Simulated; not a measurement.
# CaNiN: which magnetic order is lowest, part 3 of 3

A self-consistent run ends on one state, which hangs on the start. Several orders of CaNiN are therefore started and their energies compared.

Plane-wave spin-polarised DFT; first run at LDA with U = 3.6 eV on Ni d; each input names its own settings.

So far, largest site moment (μB): step 2 (start 1: ferro ++) 0.182; step 6 (order 5, typed as antiferro q=(0,1/2,1/2) +−+−) 0.223; step 7 (start 6: ferro ++) 0.182; step 8 (run 7 (antiferro q=(0,0,1/2) +−+−)) 0.184; step 9 (run 8 (antiferro +−)) 0.176.

## Step 10: Start 9: antiferro q=(1/2,1/2,0) +−−+

Level of this step: LDA with U = 3.6 eV on Ni d; plane-wave spin-polarised DFT, collinear, default PAW files, self-consistent single point.

The same order again, its shells started from the orbital state of the lowest run.

input.yaml

```yaml
crystal:
  lattice:
    - [7.1618, 0.0, 0.0]
    - [3.5809, 3.5809, 0.0]
    - [0.0, 0.0, 7.0096]
  atoms:
    - { symbol: Ca, position: [0.0, 0.0, 0.25] }
    - { symbol: Ca, position: [0.5, 0.0, 0.25] }
    - { symbol: Ca, position: [0.0, 0.0, 0.75] }
    - { symbol: Ca, position: [0.5, 0.0, 0.75] }
    - { symbol: Ni, position: [0.0, 0.5, 0.0], spin: 2.0 }
    - { symbol: Ni, position: [0.5, 0.5, 0.0], spin: -2.0 }
    - { symbol: Ni, position: [0.0, 0.5, 0.5], spin: -2.0 }
    - { symbol: Ni, position: [0.5, 0.5, 0.5], spin: 2.0 }
    - { symbol: "N", position: [0.75, 0.5, 0.0] }
    - { symbol: "N", position: [0.25, 0.5, 0.0] }
    - { symbol: "N", position: [0.25, 0.0, 0.5] }
    - { symbol: "N", position: [0.75, 0.0, 0.5] }
magnetization:
  spin_polarized: true
kpoints:
  mp_grid: { grid: [4, 8, 6] }
hamiltonian:
  xc: lda
  hubbard:
    occupation_matrices:
      a2_more:
        matrix:
          - [0.9352, 0.0, 0.0, 0.0704, 0.0]
          - [0.0, 0.916, 0.0, 0.0, 0.0]
          - [0.0, 0.0, 0.975, 0.0, 0.0]
          - [0.0704, 0.0, 0.0, 0.8541, 0.0]
          - [0.0, 0.0, 0.0, 0.0, 0.8874]
      a2_less:
        matrix:
          - [0.9299, 0.0, 0.0, 0.0747, 0.0]
          - [0.0, 0.7965, 0.0, 0.0, 0.0]
          - [0.0, 0.0, 0.9726, 0.0, 0.0]
          - [0.0747, 0.0, 0.0, 0.8447, 0.0]
          - [0.0, 0.0, 0.0, 0.0, 0.8114]
      a3_more:
        matrix:
          - [0.9326, 0.0, 0.0, -0.0725, 0.0]
          - [0.0, 0.9739, 0.0, 0.0, 0.0]
          - [0.0, 0.0, 0.8544, 0.0, 0.0]
          - [-0.0725, 0.0, 0.0, 0.8491, 0.0]
          - [0.0, 0.0, 0.0, 0.0, 0.8533]
      a3_less:
        matrix:
          - [0.9326, 0.0, 0.0, -0.0725, 0.0]
          - [0.0, 0.9739, 0.0, 0.0, 0.0]
          - [0.0, 0.0, 0.8544, 0.0, 0.0]
          - [-0.0725, 0.0, 0.0, 0.8491, 0.0]
          - [0.0, 0.0, 0.0, 0.0, 0.8533]
    sites:
      - { site: 4, l: d, u_eff: 3.6, starting_ns: [{ spin: up, occupation_matrix: a2_more }, { spin: down, occupation_matrix: a2_less }] }
      - { site: 5, l: d, u_eff: 3.6, starting_ns: [{ spin: up, occupation_matrix: a2_less }, { spin: down, occupation_matrix: a2_more }] }
      - { site: 6, l: d, u_eff: 3.6, starting_ns: [{ spin: up, occupation_matrix: a3_less }, { spin: down, occupation_matrix: a3_more }] }
      - { site: 7, l: d, u_eff: 3.6, starting_ns: [{ spin: up, occupation_matrix: a3_more }, { spin: down, occupation_matrix: a3_less }] }
    projectors: ortho-atomic
scf:
  occupations: { method: fermi_dirac, width: 0.1 }
  lower_state_search: "off"
checkpoint:
  write: ground.run
  compress: false
  write_wavefunctions: false
  write_every: 100000
```

The run is started by

```sh
> dft run input.yaml --threads 4 --pin off --max-ram 8192MiB --backend cpu --events-out ev --progress --plain --runs-dir out
```

Numbers of over 12 decimals in the logs are rounded to 6 here.

The program printed:

```text
[...]
Crystal: 12 atoms, lattice volume = 179.766 Å³
Basis set: ecut = 420 eV, 3523 PW (Γ)
Bands: 84, of which v1, the nominal top of the filled ones, is band 66 counted from 1 (65 counted from 0)
Symmetry: 8 space group operations
k-points: 52 of 192
[...]
Starting moments: Σ|m| = 8 μB on 4 of 12 sites
[...]
Free energy (F): -31682.014104 eV
[...]
Internal energy: -31681.801098 eV  (E = F + TS)
E sigma→0 (E₀):  -31681.907601 eV
Entropy (-TS):   -0.213005 eV (-17.750 meV/atom)
Fermi energy:    9.807306 eV
[...]
--- Specified on-site occupations, and those of the state reported ---
  electrons in the specified blocks: 35.6988 specified, 35.7052 found
[...]
Occupation matrices written to <dir>
[key lines of the parts left out:]
SCF converged after 26 iterations
Magnetization: 0.0000 μB (66.0000 up, 66.0000 down)
```

It took 27 s on 4 threads of Arm Neoverse V2, shared host; peak memory 1.4 GiB; 1.8 min of CPU time.

The run ends non-magnetic by the rule used here (no moment over 0.15 μB; the largest is 0.000), 0.490 meV an atom above the first run in free energy.

It ends on the same state as the earlier run of this order.

## Step 11: The states side by side

Lowest of the starts tried; no proof of the ground state; magnetic atoms are those with over 0.1 μB in the lowest state with moments; «order kept» is no where a typed moment turned over or fell under 0.15 μB. Ranking, by row:

```
                 typed order        final state  order kept  energy over the lowest (meV an atom)  energy (meV a magnetic atom)  largest moment (μB)  net moment (μB a cell)  atoms
antiferro q=(0,1/2,1/2) +-+-  antiferromagnetic          no                                     0                             0                0.223                       0     12
                    ferro ++      ferromagnetic         yes                                 0.492                          2.95                0.182                   0.523      6
  antiferro q=(0,0,1/2) +-+-  antiferromagnetic         yes                                   0.5                         3.002                0.184                       0     12
                antiferro +-  antiferromagnetic         yes                                 0.634                         3.805                0.176                       0      6
antiferro q=(1/2,1/2,0) +--+       non-magnetic          no                                 0.982                         5.892                    0                       0     12
```

## Step 12: Results

```
lowest state found                : antiferromagnetic (typed antiferro q=(0,1/2,1/2) +−+−)
largest site moment in that state : 0.223 μB
net moment a cell in that state   : 0 μB
next state                        : ferromagnetic, 2.95 meV a magnetic atom higher
```

What this shows: Of the runs that finished, the antiferromagnetic state from the start «antiferro q=(0,1/2,1/2) +−+−» lies lowest, with moments up to 0.223 μB, 2.9 meV a magnetic atom below the next, a ferromagnetic state. 2 of 5 starts lost or turned typed moments, so their energies belong to the state reached, not the one typed. These are free energies at a smearing of 0.1 eV; extrapolated to zero width the step to the next state is 5.11 meV a magnetic atom.

What this leaves open: The k meshes of the cells are not all equivalent, which blurs small differences. Only free energies at a smearing of 0.1 eV are compared; with states at the Fermi level the differences shift at zero width. Only 5 distinct end states were reached, which is no proof of the ground state: further patterns and wavevectors are not in the ranking. The cell is a database entry; whether it is the phase that this substance takes at low temperature was not checked, so the results belong to this structure alone. The program's own search for lower states was off in the run that this rests on.

[Logs and program files are shortened in this print: banners, set-up blocks, solver, clock and traceback lines can be left out without a mark of their own.]

[Logs are printed without paths, hosts, clocks, repeated set-up lines and the standing remarks that a program may print on its own settings, such as how far it seeks lower states.]

[Hosts, paths, dates, database ids (printed as entryN), source tags and the programs' standing remarks are cut or masked in the printed files.]

[Where a cell is said to come from a database of computed structures, the database is the Materials Project.]
